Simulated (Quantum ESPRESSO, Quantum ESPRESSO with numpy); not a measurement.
# AgBr under biaxial strain, [001] free, part 3 of 3

How do the gap, the valleys and the masses of AgBr change in a film strained to its substrate, grown along [001]? The cell was relaxed beforehand at this level; its volume lies 8.7 % under that of the starting entry.

Quantum ESPRESSO 7.5; DFT LDA, scalar-relativistic, plane waves, GBRV ultrasoft pseudopotentials.

So far, gap (eV): step 4 (band edges, strain +0 %) 0.374; step 8 (strain 0.005) 0.340; step 10 (strain -0.01) 0.312; step 12 (strain 0.01) 0.310; step 14 (strain -0.015) 0.281.

The database entry behind the starting cell differs from later determinations by our own check (about 0.6 % short of the room-temperature cell), so it need not match the best structure at ambient conditions.

### Step 16. Band edges, strain +1.5 %

The input, bands.in:

```
&control
  verbosity = 'high'
   calculation = 'bands'
   prefix = 'x'
   outdir = './tmp'
   pseudo_dir = './pseudo'
/
&system
  nbnd = 21
   ibrav = 0
   nat = 2
   ntyp = 2
   ecutwfc = 40.0
   ecutrho = 240.0
   occupations = 'smearing'
   smearing = 'gaussian'
   degauss = 0.001
/
&electrons
  diago_full_acc = .true.
  diago_thr_init = 1.0d-9
   conv_thr = 1.0d-10
   mixing_beta = 0.7
   electron_maxstep = 100
/
ATOMIC_SPECIES
 Ag    107.8682  Ag.upf
 Br     79.9040  Br.upf
CELL_PARAMETERS angstrom
     0.000000000    2.825738680    2.746502447
     2.825738680    0.000000000    2.746502447
     2.825738680    2.825738680    0.000000000
ATOMIC_POSITIONS crystal
 Ag     0.000000000   0.000000000   0.000000000
 Br     0.500000000   0.500000000   0.500000000
K_POINTS crystal
 106
   0.000000000  0.000000000  0.000000000 1
   0.000000000  0.003597842  0.003597842 1
   0.003597842  0.000000000  0.003597842 1
   0.003496956  0.003496956  0.000000000 1
   0.002544059  0.002544059  0.005088117 1
  -0.002544059  0.002544059  0.000000000 1
   0.002472721  0.005016780  0.002544059 1
  -0.002472721  0.000071338  0.002544059 1
      [... 98 more points cut here ...]
```

The run is started by

```console
OMP_NUM_THREADS=1 mpirun -n 4 pw.x -nk 4 -in bands.in > bands.out
```

The log of the run:

```text
[banner, memory and clock lines left out]
Program PWSCF v.7.5

     Atomic positions and unit cell read from directory:
     ./tmp/x.save/

     Message from routine setup:
     using ibrav=0 with symmetry is DISCOURAGED, use correct ibrav instead

     G-vector sticks info

     bravais-lattice index     =            0
     lattice parameter (alat)  =       7.4466  a.u.
     unit-cell volume          =     295.9856 (a.u.)^3
     number of atoms/cell      =            2
     number of atomic types    =            2
     number of electrons       =        26.00
[...]
19.0975  20.0042  20.8306  20.8409  21.5932

          k =-0.0000 0.0050 0.0000 (  1251 PWs)   bands (ev):

[...]
19.0975  20.0042  20.8306  20.8409  21.5932

          k = 0.0000 0.0000 0.0050 (  1251 PWs)   bands (ev):

[...]
19.0951  20.0047  20.8409  20.8409  21.5820

     [... levels at further points cut ...]
          k = 0.3776-0.3776 0.3297 (  1254 PWs)   bands (ev):

   -81.0861 -44.6812 -44.6726 -44.6716  -5.8875   3.1902   4.4178   4.5190
     6.3633   6.3798   6.7571   9.0636   9.2243  12.5746  15.3886  15.5607
    16.4241  21.3392  22.4358  22.6282  23.9101

     XML data file, pseudopotentials, collected wavefunctions
```

It took 4.4 s on 4 MPI ranks of Intel Xeon Platinum 8559C (Emerald Rapids), shared host; peak memory 0.14 GiB; 17 s of CPU time.

Principal masses from central differences at 0.008 and 0.03 1/Å; none where several bands meet, where no mass tensor could be fitted or where the gap at the point is too small for a parabola; 0.04 and 0.08 1/Å away from Γ, extrapolated to zero step, since the plane-wave count jumps with k. Band extrema:

| band | point | k1 | k2 | k3 | valleys in the zone | degeneracy | E - E_VBM (eV) | direct gap there (eV) | m1 (m_e) | m2 (m_e) | m3 (m_e) | DOS mass of one valley (m_e) | conductivity mass (m_e) | non-parabolicity (1/eV) |
| --- | --- | --- | --- | --- | --- | --- | --- | --- | --- | --- | --- | --- | --- | --- |
| conduction | Γ | 0 | 0 | 0 | 1 | 1 | 0.2826 | 2.555 | 0.167 | 0.178 | 0.178 | 0.174 | 0.174 | - |
| valence | (0,0.5,0) | 0 | 0.5 | 0 | 4 | 1 | 0 | 3.177 | 0.225 | 0.698 | 1.05 | 0.549 | 0.44 | - |

The gap is 0.283 eV, -92 meV against the first member of the series.

### Step 17. Cell, strain -2 %

The cell differs from the one that the last finished run ended in (c 3.996 → 3.858 Å, α 59.5 → 60.7°, β 59.5 → 60.7°, γ 60.9 → 58.7°; other edges change by under 0.2 %).

The input, scf.in:

```
&control
   calculation = 'scf'
   prefix = 'x'
   outdir = './tmp'
   pseudo_dir = './pseudo'
   tprnfor = .true.
   tstress = .true.
/
&system
   ibrav = 0
   nat = 2
   ntyp = 2
   ecutwfc = 40.0
   ecutrho = 240.0
   occupations = 'smearing'
   smearing = 'gaussian'
   degauss = 0.001
/
&electrons
   conv_thr = 1.0d-10
   mixing_beta = 0.7
   electron_maxstep = 100
/
ATOMIC_SPECIES
 Ag    107.8682  Ag.upf
 Br     79.9040  Br.upf
CELL_PARAMETERS angstrom
     0.000000000    2.728299415    2.837004714
     2.728299415    0.000000000    2.837004714
     2.728299415    2.728299415    0.000000000
ATOMIC_POSITIONS crystal
 Ag     0.000000000   0.000000000   0.000000000
 Br     0.500000000   0.500000000   0.500000000
K_POINTS automatic
 8 8 8 0 0 0
```

The run is started by

```console
OMP_NUM_THREADS=1 mpirun -n 4 pw.x -nk 4 -in scf.in > scf.out
```

The log of the run:

```text
[banner, memory and clock lines left out]
Program PWSCF v.7.5

     Message from routine setup:
     using ibrav=0 with symmetry is DISCOURAGED, use correct ibrav instead

     G-vector sticks info

     bravais-lattice index     =            0
     lattice parameter (alat)  =       7.4380  a.u.
     unit-cell volume          =     285.0170 (a.u.)^3
     number of atoms/cell      =            2
     number of atomic types    =            2
[...]
Total force =     0.000000     Total SCF correction =     0.000000

     Computing stress (Cartesian axis) and pressure

          total   stress  (Ry/bohr**3)                   (kbar)     P=       17.11
   0.00017417   0.00000000  -0.00000000           25.62        0.00       -0.00
   0.00000000   0.00017417  -0.00000000            0.00       25.62       -0.00
  -0.00000000  -0.00000000   0.00000068           -0.00       -0.00        0.10

     XML data file, charge density, pseudopotentials, collected wavefunctions
[key lines of the parts left out:]
!    total energy              =    -342.29926128 Ry
the Fermi energy is    10.2170 ev
convergence has been achieved in   9 iterations
```

It took 5.1 s on 4 MPI ranks; peak memory 0.14 GiB; 20 s of CPU time.

With a free strain of +1.91 %, built into this cell, the stress on the free axis is gone.

### Step 18. Band edges, strain -2 %

The input, bands.in:

```
&control
  verbosity = 'high'
   calculation = 'bands'
   prefix = 'x'
   outdir = './tmp'
   pseudo_dir = './pseudo'
/
&system
  nbnd = 21
   ibrav = 0
   nat = 2
   ntyp = 2
   ecutwfc = 40.0
   ecutrho = 240.0
   occupations = 'smearing'
   smearing = 'gaussian'
   degauss = 0.001
/
&electrons
  diago_full_acc = .true.
  diago_thr_init = 1.0d-9
   conv_thr = 1.0d-10
   mixing_beta = 0.7
   electron_maxstep = 100
/
ATOMIC_SPECIES
 Ag    107.8682  Ag.upf
 Br     79.9040  Br.upf
CELL_PARAMETERS angstrom
     0.000000000    2.728299415    2.837004714
     2.728299415    0.000000000    2.837004714
     2.728299415    2.728299415    0.000000000
ATOMIC_POSITIONS crystal
 Ag     0.000000000   0.000000000   0.000000000
 Br     0.500000000   0.500000000   0.500000000
K_POINTS crystal
 106
   0.000000000  0.000000000  0.000000000 1
   0.000000000  0.003473779  0.003473779 1
   0.003473779  0.000000000  0.003473779 1
   0.003612187  0.003612187  0.000000000 1
   0.002456332  0.002456332  0.004912665 1
  -0.002456332  0.002456332  0.000000000 1
   0.002554202  0.005010534  0.002456332 1
  -0.002554202 -0.000097869  0.002456332 1
      [... 98 more points cut here ...]
```

The run is started by

```console
OMP_NUM_THREADS=1 mpirun -n 4 pw.x -nk 4 -in bands.in > bands.out
```

The log of the run:

```text
[banner, memory and clock lines left out]
Program PWSCF v.7.5

     Atomic positions and unit cell read from directory:
     ./tmp/x.save/

     Message from routine setup:
     using ibrav=0 with symmetry is DISCOURAGED, use correct ibrav instead

     G-vector sticks info

     bravais-lattice index     =            0
     lattice parameter (alat)  =       7.4380  a.u.
     unit-cell volume          =     285.0170 (a.u.)^3
     number of atoms/cell      =            2
     number of atomic types    =            2
     number of electrons       =        26.00
[...]
19.7869  20.6209  21.2958  22.3031  22.3158

          k = 0.0000 0.0050 0.0000 (  1239 PWs)   bands (ev):

[...]
19.7869  20.6209  21.2958  22.3031  22.3158

          k =-0.0000-0.0000 0.0050 (  1243 PWs)   bands (ev):

[...]
19.7878  20.6201  21.2851  22.3157  22.3157

     [... levels at further points cut ...]
          k = 0.3896-0.3896 0.3179 (  1208 PWs)   bands (ev):

   -80.5408 -44.1372 -44.1349 -44.1257  -5.3993   3.5405   4.8261   4.9527
     6.9106   6.9134   7.3243   9.6904  10.0072  13.1657  15.8697  16.5483
    17.1900  22.2246  23.0834  23.3684  24.7650

     XML data file, pseudopotentials, collected wavefunctions
```

It took 4.6 s on 4 MPI ranks; peak memory 0.14 GiB; 18 s of CPU time.

Principal masses from central differences at 0.008 and 0.03 1/Å; none where several bands meet, where no mass tensor could be fitted or where the gap at the point is too small for a parabola; 0.04 and 0.08 1/Å away from Γ, extrapolated to zero step, since the plane-wave count jumps with k. Band extrema:

| band | point | k1 | k2 | k3 | valleys in the zone | degeneracy | E - E_VBM (eV) | direct gap there (eV) | m1 (m_e) | m2 (m_e) | m3 (m_e) | DOS mass of one valley (m_e) | conductivity mass (m_e) | non-parabolicity (1/eV) |
| --- | --- | --- | --- | --- | --- | --- | --- | --- | --- | --- | --- | --- | --- | --- |
| conduction | Γ | 0 | 0 | 0 | 1 | 1 | 0.2497 | 2.667 | 0.17 | 0.17 | 0.187 | 0.175 | 0.175 | - |
| valence | (0,0.5,0) | 0 | 0.5 | 0 | 4 | 1 | 0 | 3.003 | 0.216 | 0.384 | 6.69 | 0.822 | 0.406 | - |

The gap is 0.250 eV, -125 meV against the first member of the series.

### Step 19. Cell, strain +2 %

The cell differs from the one that the last finished run ended in (c 3.858 → 4.016 Å, α 60.7 → 59.4°, β 60.7 → 59.4°, γ 58.7 → 61.2°; other edges change by under 0.2 %).

Edit scf.in of step 17 so:

```diff
@@ -27,5 +27,5 @@
 CELL_PARAMETERS angstrom
-     0.000000000    2.728299415    2.837004714
-     2.728299415    0.000000000    2.837004714
-     2.728299415    2.728299415    0.000000000
+     0.000000000    2.839658575    2.734791242
+     2.839658575    0.000000000    2.734791242
+     2.839658575    2.839658575    0.000000000
 ATOMIC_POSITIONS crystal
```

The run is started by

```console
OMP_NUM_THREADS=1 mpirun -n 4 pw.x -nk 4 -in scf.in > scf.out
```

The log of the run:

```text
[banner, memory and clock lines left out]
Program PWSCF v.7.5

     Message from routine setup:
     using ibrav=0 with symmetry is DISCOURAGED, use correct ibrav instead

     G-vector sticks info

     bravais-lattice index     =            0
     lattice parameter (alat)  =       7.4501  a.u.
     unit-cell volume          =     297.6343 (a.u.)^3
     number of atoms/cell      =            2
     number of atomic types    =            2
[...]
Total force =     0.000000     Total SCF correction =     0.000000

     Computing stress (Cartesian axis) and pressure

          total   stress  (Ry/bohr**3)                   (kbar)     P=      -12.14
  -0.00012377  -0.00000000   0.00000000          -18.21       -0.00        0.00
  -0.00000000  -0.00012377   0.00000000           -0.00      -18.21        0.00
   0.00000000   0.00000000  -0.00000001            0.00        0.00       -0.00

     XML data file, charge density, pseudopotentials, collected wavefunctions
[key lines of the parts left out:]
!    total energy              =    -342.30008017 Ry
the Fermi energy is     9.3450 ev
convergence has been achieved in  10 iterations
```

It took 5.4 s on 4 MPI ranks; peak memory 0.14 GiB; 21 s of CPU time.

With a free strain of -1.77 %, built into this cell, the stress on the free axis is gone.

### Step 20. Band edges, strain +2 %

The input, bands.in:

```
&control
  verbosity = 'high'
   calculation = 'bands'
   prefix = 'x'
   outdir = './tmp'
   pseudo_dir = './pseudo'
/
&system
  nbnd = 21
   ibrav = 0
   nat = 2
   ntyp = 2
   ecutwfc = 40.0
   ecutrho = 240.0
   occupations = 'smearing'
   smearing = 'gaussian'
   degauss = 0.001
/
&electrons
  diago_full_acc = .true.
  diago_thr_init = 1.0d-9
   conv_thr = 1.0d-10
   mixing_beta = 0.7
   electron_maxstep = 100
/
ATOMIC_SPECIES
 Ag    107.8682  Ag.upf
 Br     79.9040  Br.upf
CELL_PARAMETERS angstrom
     0.000000000    2.839658575    2.734791242
     2.839658575    0.000000000    2.734791242
     2.839658575    2.839658575    0.000000000
ATOMIC_POSITIONS crystal
 Ag     0.000000000   0.000000000   0.000000000
 Br     0.500000000   0.500000000   0.500000000
K_POINTS crystal
 106
   0.000000000  0.000000000  0.000000000 1
   0.000000000  0.003615566  0.003615566 1
   0.003615566  0.000000000  0.003615566 1
   0.003482044  0.003482044  0.000000000 1
   0.002556591  0.002556591  0.005113182 1
  -0.002556591  0.002556591  0.000000000 1
   0.002462177  0.005018768  0.002556591 1
  -0.002462177  0.000094414  0.002556591 1
      [... 98 more points cut here ...]
```

The run is started by

```console
OMP_NUM_THREADS=1 mpirun -n 4 pw.x -nk 4 -in bands.in > bands.out
```

The log of the run:

```text
[banner, memory and clock lines left out]
Program PWSCF v.7.5

     Atomic positions and unit cell read from directory:
     ./tmp/x.save/

     Message from routine setup:
     using ibrav=0 with symmetry is DISCOURAGED, use correct ibrav instead

     G-vector sticks info

     bravais-lattice index     =            0
     lattice parameter (alat)  =       7.4501  a.u.
     unit-cell volume          =     297.6343 (a.u.)^3
     number of atoms/cell      =            2
     number of atomic types    =            2
     number of electrons       =        26.00
[...]
19.0175  19.9206  20.6316  20.6418  21.6380

          k = 0.0000 0.0050-0.0000 (  1267 PWs)   bands (ev):

[...]
19.0175  19.9206  20.6316  20.6418  21.6380

          k =-0.0000-0.0000 0.0050 (  1267 PWs)   bands (ev):

[...]
19.0151  19.9213  20.6418  20.6418  21.6263

     [... levels at further points cut ...]
          k = 0.3761-0.3761 0.3314 (  1271 PWs)   bands (ev):

   -81.1681 -44.7651 -44.7534 -44.7524  -5.9599   3.1289   4.3392   4.4677
     6.2817   6.3007   6.6759   8.9345   9.1510  12.4871  15.3130  15.4250
    16.3393  21.2069  22.2983  22.5644  23.8020

     XML data file, pseudopotentials, collected wavefunctions
```

Elapsed: 4.3 s, on 4 MPI ranks; peak memory 0.14 GiB.

Principal masses from central differences at 0.008 and 0.03 1/Å; none where several bands meet, where no mass tensor could be fitted or where the gap at the point is too small for a parabola; 0.04 and 0.08 1/Å away from Γ, extrapolated to zero step, since the plane-wave count jumps with k. Band extrema:

| band | point | k1 | k2 | k3 | valleys in the zone | degeneracy | E - E_VBM (eV) | direct gap there (eV) | m1 (m_e) | m2 (m_e) | m3 (m_e) | DOS mass of one valley (m_e) | conductivity mass (m_e) | non-parabolicity (1/eV) |
| --- | --- | --- | --- | --- | --- | --- | --- | --- | --- | --- | --- | --- | --- | --- |
| conduction | Γ | 0 | 0 | 0 | 1 | 1 | 0.2584 | 2.526 | 0.165 | 0.18 | 0.18 | 0.175 | 0.175 | - |
| valence | (0,0.5,0) | 0 | 0.5 | 0 | 4 | 1 | 0 | 3.164 | 0.229 | 0.678 | 1.01 | 0.539 | 0.439 | - |

The gap is 0.258 eV, -116 meV against the first member of the series.

### Step 21. The series

This step: DFT LDA, scalar-relativistic, plane waves, GBRV ultrasoft pseudopotentials (Quantum ESPRESSO with numpy post-processing).

In-plane strain imposed, axis 001 free. Series, by row:

| imposed strain | strain of the first free axis | strain of the second free axis | pressure (GPa) | volume (Å³/atom) | gap (eV) | VBM | CBM | electron conductivity mass (m_e) | hole conductivity mass (m_e) | next valence level below the top (eV) | next conduction valley above the bottom (eV) |
| --- | --- | --- | --- | --- | --- | --- | --- | --- | --- | --- | --- |
| -0.02 | 0.01905 | - | 1.71 | 21.12 | 0.2497 | (0,0.5,0) | Γ | 0.175 | 0.406 | - | - |
| -0.015 | 0.01408 | - | 1.22 | 21.23 | 0.2808 | (0,0.5,0) | Γ | 0.175 | 0.416 | - | - |
| -0.01 | 0.00921 | - | 0.77 | 21.34 | 0.3123 | (0,0.5,0) | Γ | 0.174 | 0.423 | - | - |
| -0.005 | 0.00437 | - | 0.36 | 21.45 | 0.3444 | (0,0.5,0) | Γ | 0.174 | 0.435 | 0.067 | - |
| 0 | -2.00e-4 | - | -0.02 | 21.57 | 0.3744 | (0,0,-0.5) | Γ | 0.174 | 0.478 | - | 0.7515 |
| 0.005 | -0.00487 | - | -0.35 | 21.69 | 0.3403 | (0,0.5,0) | Γ | 0.174 | 0.44 | 0.0682 | - |
| 0.01 | -0.00921 | - | -0.67 | 21.81 | 0.3099 | (0,0.5,0) | Γ | 0.174 | 0.442 | - | - |
| 0.015 | -0.01346 | - | -0.96 | 21.93 | 0.2826 | (0,0.5,0) | Γ | 0.174 | 0.44 | - | - |
| 0.02 | -0.01767 | - | -1.21 | 22.05 | 0.2584 | (0,0.5,0) | Γ | 0.175 | 0.439 | - | - |

### Step 22. Results

```json
{"strain -2 %": "gap 0.250 eV, electron conductivity mass 0.175 mₑ", "strain -1.5 %": "gap 0.281 eV, electron conductivity mass 0.175 mₑ", "strain -1 %": "gap 0.312 eV, electron conductivity mass 0.174 mₑ", "strain -0.5 %": "gap 0.344 eV, electron conductivity mass 0.174 mₑ", "strain +0 %": "gap 0.374 eV, electron conductivity mass 0.174 mₑ", "strain +0.5 %": "gap 0.340 eV, electron conductivity mass 0.174 mₑ", "strain +1 %": "gap 0.310 eV, electron conductivity mass 0.174 mₑ", "strain +1.5 %": "gap 0.283 eV, electron conductivity mass 0.174 mₑ", "strain +2 %": "gap 0.258 eV, electron conductivity mass 0.175 mₑ"}
```

What this shows: Under compression the gap changes by -63 meV for each per cent of compression (line through 5 points, worst residual 1 meV). Under tension the gap changes by -58 meV for each per cent of tension (line through 5 points, worst residual 3 meV). At small strain the free axis responds with -0.92 times the imposed strain, which is −2C12/C11 in a cubic crystal. The strain splits the valence top: the next level lies 67 meV below it at -0.5 % and 68 meV below it at +0.5 %. Without spin–orbit coupling, spacings that are not well above its splitting, and the hole masses, are not those of the real crystal. The structure type is kept, and no dislocations or phase changes relieve the strain. Masses in the series are curvatures where the edge is a single band and thermal averages where it is degenerate or crowded, so they are not all alike in kind. Semilocal functionals usually give gaps that are too small, and light masses that are too light along with them. Spin–orbit coupling is left out, which can shift and split bands of the heavier elements.

[Launcher and loader lines and one remark on files are left out of these logs.]

[Logs are printed without paths, hosts, clocks, repeated set-up lines and the standing remarks that a program may print on its own settings, such as how far it seeks lower states.]

[Hosts, paths, dates, database ids (printed as entryN), source tags and the programs' standing remarks are cut or masked in the printed files.]
